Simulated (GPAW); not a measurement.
**Cost against accuracy in the optics of CdSe**

Settings are changed, step by step, from a base run on CdSe.

Method: DFT, LDA, plane-wave PAW (GPAW data sets), scalar-relativistic, RPA, optical limit, in GPAW 26.7.0.

## 1. Starting point

Symmetry: F-43m, No. 216, cubic system. Conventional cell: a = 6.141 Å, b = 6.141 Å, c = 6.141 Å, α = 90.00°, β = 90.00°, γ = 90.00°. Nearest to Cd lie 4 Se at 2.66 Å. Nearest to Se lie 4 Cd at 2.66 Å. Farther neighbours and most contacts between anions are not listed.

Coordinates:

```cif
data_structure
_symmetry_space_group_name_H-M 'P 1'
_symmetry_Int_Tables_number 1
_cell_length_a 4.3420
_cell_length_b 4.3420
_cell_length_c 4.3420
_cell_angle_alpha 60.000
_cell_angle_beta 60.000
_cell_angle_gamma 60.000
_cell_volume 57.88
loop_
_atom_site_label
_atom_site_type_symbol
_atom_site_fract_x
_atom_site_fract_y
_atom_site_fract_z
_atom_site_occupancy
Cd1 Cd 0.00000 0.00000 0.00000 1
Se2 Se 0.25000 0.25000 0.25000 1
```

## 2. Ground state

The self-consistent density comes first; it also tells whether there is a gap, which decides the occupations and the need for a Drude term.

This step: DFT, LDA, plane-wave PAW (GPAW data sets), scalar-relativistic, ground state (GPAW 26.7.0).

File gs.py:

```python
from ase import Atoms
from ase.dft.bandgap import bandgap
from gpaw import GPAW, PW, FermiDirac

atoms = Atoms(['Cd', 'Se'],
              cell=[[0.00000000, 3.07027120, 3.07027120],
                    [3.07027120, 0.00000000, 3.07027120],
                    [3.07027120, 3.07027120, 0.00000000]],
              scaled_positions=[[0.00000000, 0.00000000, 0.00000000],
                                [0.25000000, 0.25000000, 0.25000000]],
              pbc=[True, True, True])
atoms.calc = GPAW(mode=PW(500), xc='LDA', kpts={'size': (6, 6, 6), 'gamma': True},
                  occupations=FermiDirac(0.05), maxiter=150, txt='gs.txt')
print('energy (eV)', atoms.get_potential_energy())
print('Fermi level (eV)', atoms.calc.get_fermi_level())
print('valence electrons', atoms.calc.get_number_of_electrons())
print('gap (eV)', bandgap(atoms.calc, output=None)[0])
print('direct gap (eV)', bandgap(atoms.calc, direct=True, output=None)[0])
atoms.calc.write('gs.gpw')
```

Started as:

```
$ OMP_NUM_THREADS=1 python gs.py
```

Numbers of over 12 decimals in the logs are rounded to 6 here.

What it wrote:

```text
__  _  _
 | _ |_)|_||  |
 |__||  | ||/\| - 26.7.0

Versions:
  Python: 3.12.14
  ASE:    3.29.0
  Numpy:  2.5.5
  Scipy:  1.18.1
  Libxc:  7.0.0

Input parameters:
  mode=PW(ecut=500.0),
  kpts=MonkhorstPack(size=(6, 6, 6), gamma=True),
  maxiter=150,
  occupations=Occupations(name='fermi-dirac', width=0.05, fixmagmom=False),
  xc=XC(name='LDA')

Diagonalizing LCAO Hamiltonian
Converting LCAO to pw mode

            Se
[...]
|          1 |        -4.778 |     2.000 |
|          2 |        -4.778 |     2.000 |
[...]
|         11 |         8.798 |     0.000 |
|         12 |         8.798 |     0.000 |

Gap: 0.267 eV
Transition (v -> c):
  (s=0, k=0, n=8, [0.00, 0.00, 0.00]) -> (s=0, k=0, n=9, [0.00, 0.00, 0.00])
No difference between direct/indirect transitions

--- standard output ---
energy (eV) -6.917563
Fermi level (eV) 3.189118
valence electrons 18.0
gap (eV) 0.266928
direct gap (eV) 0.266928
[key lines of the parts left out:]
Converged in 9 steps
Free energy:      -6.917773
dipole moment: (-23.587708, -23.587708, -23.587708)  # |e|*Ang
```

Run time: 5.5 s. Hardware: 1 thread of Arm Neoverse V2, shared host; peak memory 0.14 GiB.

Read-outs, printed or worked out from the files:

| Property | Result |
| --- | --- |
| energy | -6.918 eV |
| Fermi energy | 3.189 eV |
| gap on the k-mesh | 0.2669 eV |
| direct gap on the mesh | 0.2669 eV |
| electrons | 18 |

There is a gap, 0.27 eV on this mesh (points off the mesh can give less), so no carriers' term is needed.

## 3. Dielectric function, RPA

Transitions between filled and empty bands, summed over the zone, give the optical response, so mesh, band count and broadening shape it.

The induced potential is part of this response.

This step: DFT, LDA, plane-wave PAW (GPAW data sets), scalar-relativistic, RPA, optical limit (GPAW 26.7.0).

File df.py:

```python
from gpaw.response.df import DielectricFunction

df = DielectricFunction('full.gpw', frequencies={'type': 'nonlinear', 'domega0': 0.03, 'omega2': 8},
                        ecut=30,
                        eta=0.2,
                        nbands=38,
                        txt='df.txt')
for direction in ['x']:
    df.get_dielectric_function(xc='RPA', direction=direction, filename=f'df_{direction}.csv')
```

Started as:

```
$ OMP_NUM_THREADS=1 python df.py
```

What it wrote:

```text
Using integrator: PointIntegrator
NonLinearFrequencyDescriptor(from 0.000 to 47.253 eV, 458 points)
Nonperiodic BCs:  [False False False]
Using integrator: PointIntegrator
NonLinearFrequencyDescriptor(from 0.000 to 47.253 eV, 458 points)
Nonperiodic BCs:  [False False False]

Calculating chi0 body with:
    Ground state adapter containing:
    Number of spins: 1
    Number of kpoints: 4096
    Number of irreducible kpoints: 145
    Number of completely occupied states: 9
    Number of partially occupied states: 9

    Linear response parametrization:
    q_c: [0.0, 0.0, 0.0]
[...]
Calculating chi0 optical extensions with:
    Ground state adapter containing:
    Number of spins: 1
    Number of kpoints: 4096
    Number of irreducible kpoints: 145
    Number of completely occupied states: 9
    Number of partially occupied states: 9

    Linear response parametrization:
    Number of frequency points: 458
    Planewave cutoff: 30.0
    Number of bands: 38
    Number of planewaves: 15
    Broadening (eta): 0.2
Integrating chi0 head and wings.

Symmetries of q_c:
    Direct symmetries (Uq -> q): 24
    Indirect symmetries (TUq -> q): 24
In total 48 allowed symmetries.

145 groups of equivalent kpoints. 96.4599609375% reduction.

Integral kind: spectral function wings
```

It took 21 s on 1 thread; peak memory 0.25 GiB.

Numbers from this step:

| Property | Result |
| --- | --- |
| electronic dielectric constant ε∞, mean over x, y and z (by symmetry where fewer were run) | 11.90 |

The Im ε, E ∥ x has structure finer than the step of the table below, so its rows give means over 0.5 eV, whole bins alone (the curve runs from 0 to 19.9 eV). Peaks (eV: height): 0.27: 3.61, 3.06: 6.35, 5.12: 7.03, 6.66: 4.99.

Sum at mesh points, not converged in k; values under the direct gap are tails of Lorentzian lines. Table of Im ε, E ∥ x by photon energy; means over each step:

```tsv
photon energy (eV)	Im ε, E ∥ x
0.5	2.44
1.0	2.31
1.5	2.63
2.0	3.12
2.5	4.25
3.0	6.02
3.5	5.52
4.0	4.98
4.5	5.12
5.0	6.77
5.5	5.86
6.0	4.52
6.5	4.63
7.0	4.85
7.5	4.51
8.0	3.42
8.5	2.43
9.0	1.80
9.5	1.52
10.0	1.38
10.5	1.33
11.0	1.22
11.5	1.04
12.0	0.858
12.5	0.773
13.0	0.737
13.5	0.736
14.0	0.818
14.5	0.710
15.0	0.589
15.5	0.523
16.0	0.504
16.5	0.502
17.0	0.523
17.5	0.471
18.0	0.401
18.5	0.389
19.0	0.415
19.5	0.440
```

## 4. Tetrahedron sum

Tetrahedron integration interpolates energies linearly between mesh points.

Edit df.py of step 3 so:

```diff
@@ -6,2 +6,3 @@
                         nbands=38,
+                        integrationmode='tetrahedron integration',
                         txt='df.txt')
```

Started as:

```
$ OMP_NUM_THREADS=1 python df.py
```

What it wrote:

```text
Using integrator: TetrahedronIntegrator
NonLinearFrequencyDescriptor(from 0.000 to 47.253 eV, 458 points)
Nonperiodic BCs:  [False False False]
Using integrator: TetrahedronIntegrator
NonLinearFrequencyDescriptor(from 0.000 to 47.253 eV, 458 points)
Nonperiodic BCs:  [False False False]

Calculating chi0 body with:
    Ground state adapter containing:
    Number of spins: 1
    Number of kpoints: 4096
    Number of irreducible kpoints: 145
    Number of completely occupied states: 9
    Number of partially occupied states: 9

    Linear response parametrization:
[...]
Calculating chi0 optical extensions with:
    Ground state adapter containing:
    Number of spins: 1
    Number of kpoints: 4096
    Number of irreducible kpoints: 145
    Number of completely occupied states: 9
    Number of partially occupied states: 9

    Linear response parametrization:
    Number of frequency points: 458
    Planewave cutoff: 30.0
    Number of bands: 38
    Number of planewaves: 15
    Broadening (eta): 0.2
Integrating chi0 head and wings.

Symmetries of q_c:
    Direct symmetries (Uq -> q): 24
    Indirect symmetries (TUq -> q): 24
In total 48 allowed symmetries.

145 groups of equivalent kpoints. 96.4599609375% reduction.
```

Elapsed: 25 s, on 1 thread; peak memory 0.26 GiB.

Read-outs, printed or worked out from the files:

- electronic dielectric constant ε∞, mean over x, y and z (by symmetry where fewer were run): 11.54

The tetrahedron sum gives smoother curves; where it departs from the point sum, at least one of the two isn't converged on this mesh.

The Im ε has structure finer than the step of the table below, so its rows give means over 1 eV, whole bins alone (the curve runs from 0 to 19.9 eV). Peaks (eV: height): base run 0.3: 3.61, 3.1: 6.35, 5.1: 7.03, 6.7: 4.99; tetrahedron sum 0.8: 5.52, 3.1: 6.32, 5.1: 6.93.

The runs together. The Im ε by photon energy; means over each step:

```tsv
photon energy (eV)	base run	tetrahedron sum
1	2.26	4.65
2	3.18	3.56
3	5.63	5.63
4	5.00	5.26
5	6.32	6.26
6	4.71	4.82
7	4.83	4.79
8	3.45	3.47
9	1.83	1.87
10	1.40	1.41
11	1.22	1.22
12	0.872	0.879
13	0.736	0.736
14	0.788	0.788
15	0.592	0.597
16	0.507	0.515
17	0.511	0.510
18	0.411	0.413
19	0.412	0.410
```

ε∞ goes from 11.9 to 11.5, at about the same cost.

## 5. Local-field cutoff, 20 eV

Local fields come from the short-wavelength part of the response; the cutoff sets how many plane waves describe it.

File df.py:

```python
from gpaw.response.df import DielectricFunction

df = DielectricFunction('full.gpw', frequencies={'type': 'nonlinear', 'domega0': 0.03, 'omega2': 8},
                        ecut=20,
                        eta=0.2,
                        nbands=38,
                        txt='df.txt')
for direction in ['x']:
    df.get_dielectric_function(xc='RPA', direction=direction, filename=f'df_{direction}.csv')
```

Started as:

```
$ OMP_NUM_THREADS=1 python df.py
```

What it wrote:

```text
Using integrator: PointIntegrator
NonLinearFrequencyDescriptor(from 0.000 to 47.253 eV, 458 points)
Nonperiodic BCs:  [False False False]
Using integrator: PointIntegrator
NonLinearFrequencyDescriptor(from 0.000 to 47.253 eV, 458 points)
Nonperiodic BCs:  [False False False]

Calculating chi0 body with:
    Ground state adapter containing:
    Number of spins: 1
    Number of kpoints: 4096
    Number of irreducible kpoints: 145
    Number of completely occupied states: 9
    Number of partially occupied states: 9

    Linear response parametrization:
    q_c: [0.0, 0.0, 0.0]
[...]
Calculating chi0 optical extensions with:
    Ground state adapter containing:
    Number of spins: 1
    Number of kpoints: 4096
    Number of irreducible kpoints: 145
    Number of completely occupied states: 9
    Number of partially occupied states: 9

    Linear response parametrization:
    Number of frequency points: 458
    Planewave cutoff: 20.0
    Number of bands: 38
    Number of planewaves: 15
    Broadening (eta): 0.2
Integrating chi0 head and wings.

Symmetries of q_c:
    Direct symmetries (Uq -> q): 24
    Indirect symmetries (TUq -> q): 24
In total 48 allowed symmetries.

145 groups of equivalent kpoints. 96.4599609375% reduction.

Integral kind: spectral function wings
```

Run time: 21 s. Hardware: 1 thread; peak memory 0.25 GiB.

This step gave:

| Item | Value |
| --- | --- |
| electronic dielectric constant ε∞, mean over x, y and z (by symmetry where fewer were run) | 11.90 |

The local-field cutoff is low, so local fields may not be converged.

The Im ε has structure finer than the step of the table below, so its rows give means over 0.5 eV, whole bins alone (the curve runs from 0 to 19.9 eV). Peaks (eV: height): base run 0.27: 3.61, 3.06: 6.35, 5.12: 7.03, 6.66: 4.99; local-field cutoff, 20 eV 0.27: 3.61, 3.06: 6.35, 5.12: 7.03, 6.66: 4.99.

The runs together. Table of Im ε by photon energy; means over each step:

```tsv
photon energy (eV)	base run	local-field cutoff, 20 eV
0.5	2.44	2.44
1.0	2.31	2.31
1.5	2.63	2.63
2.0	3.12	3.12
2.5	4.25	4.25
3.0	6.02	6.02
3.5	5.52	5.52
4.0	4.98	4.98
4.5	5.12	5.12
5.0	6.77	6.77
5.5	5.86	5.86
6.0	4.52	4.52
6.5	4.63	4.63
7.0	4.85	4.85
7.5	4.51	4.51
8.0	3.42	3.42
8.5	2.43	2.43
9.0	1.80	1.80
9.5	1.52	1.52
10.0	1.38	1.38
10.5	1.33	1.33
11.0	1.22	1.22
11.5	1.04	1.04
12.0	0.858	0.858
12.5	0.773	0.773
13.0	0.737	0.737
13.5	0.736	0.736
14.0	0.818	0.818
14.5	0.710	0.710
15.0	0.589	0.589
15.5	0.523	0.523
16.0	0.504	0.504
16.5	0.502	0.502
17.0	0.523	0.523
17.5	0.471	0.471
18.0	0.401	0.401
18.5	0.389	0.389
19.0	0.415	0.415
19.5	0.440	0.440
```

ε∞ stays at 11.9, at about the same cost.

## 6. Cost and result

Times are for 1 thread of Arm Neoverse V2, shared host. The runs compared:

```tsv
no.	run	electronic dielectric constant ε∞, mean over x, y and z (by symmetry where fewer were run)	time	memory (GiB)
1	dielectric function, RPA	11.90	21 s	0.25
2	tetrahedron sum	11.54	25 s	0.26
3	local-field cutoff, 20 eV	11.90	21 s	0.25
```

## 7. What came out

| Property | Result |
| --- | --- |
| electronic dielectric constant ε∞, mean over x, y and z (by symmetry where fewer were run) (RPA) | 11.9 |

**Reading.** ε∞ moves most in “tetrahedron sum” (-3 %). It changes by under 1 % in “local-field cutoff, 20 eV”. On the mesh the gap is 0.27 eV and the least direct gap 0.27 eV. Across the runs of step 6 the electronic dielectric constant ε∞, mean over x, y and z (by symmetry where fewer were run) runs from 11.5 (tetrahedron sum) to 11.9 (dielectric function, RPA). Excitons and phonon-assisted transitions are missing; LDA gaps are as a rule too small, which pulls the onset down and ε∞ up. The gap is small and seen on the mesh alone; bands may touch between the points, and no carriers' term was added. In this version of GPAW the matrix elements of the optical limit are incomplete, which can lower ε − 1 by up to a tenth where first-row anions or d states rule, and shift it by more in d metals. In the base run the sum runs over mesh points 0.11 Å⁻¹ apart with no interpolation, so peaks are partly noise of the mesh; over so small a direct gap single mesh points weigh heavily, so ε∞, n and their changes from run to run can be far off.

[Machine, clock and banner lines and Python warnings are left out of the logs.]

[Logs are printed without paths, hosts, clocks, repeated set-up lines and the standing remarks that a program may print on its own settings, such as how far it seeks lower states.]

[Hosts, paths, dates, database ids (printed as entryN), source tags and the programs' standing remarks are cut or masked in the printed files.]
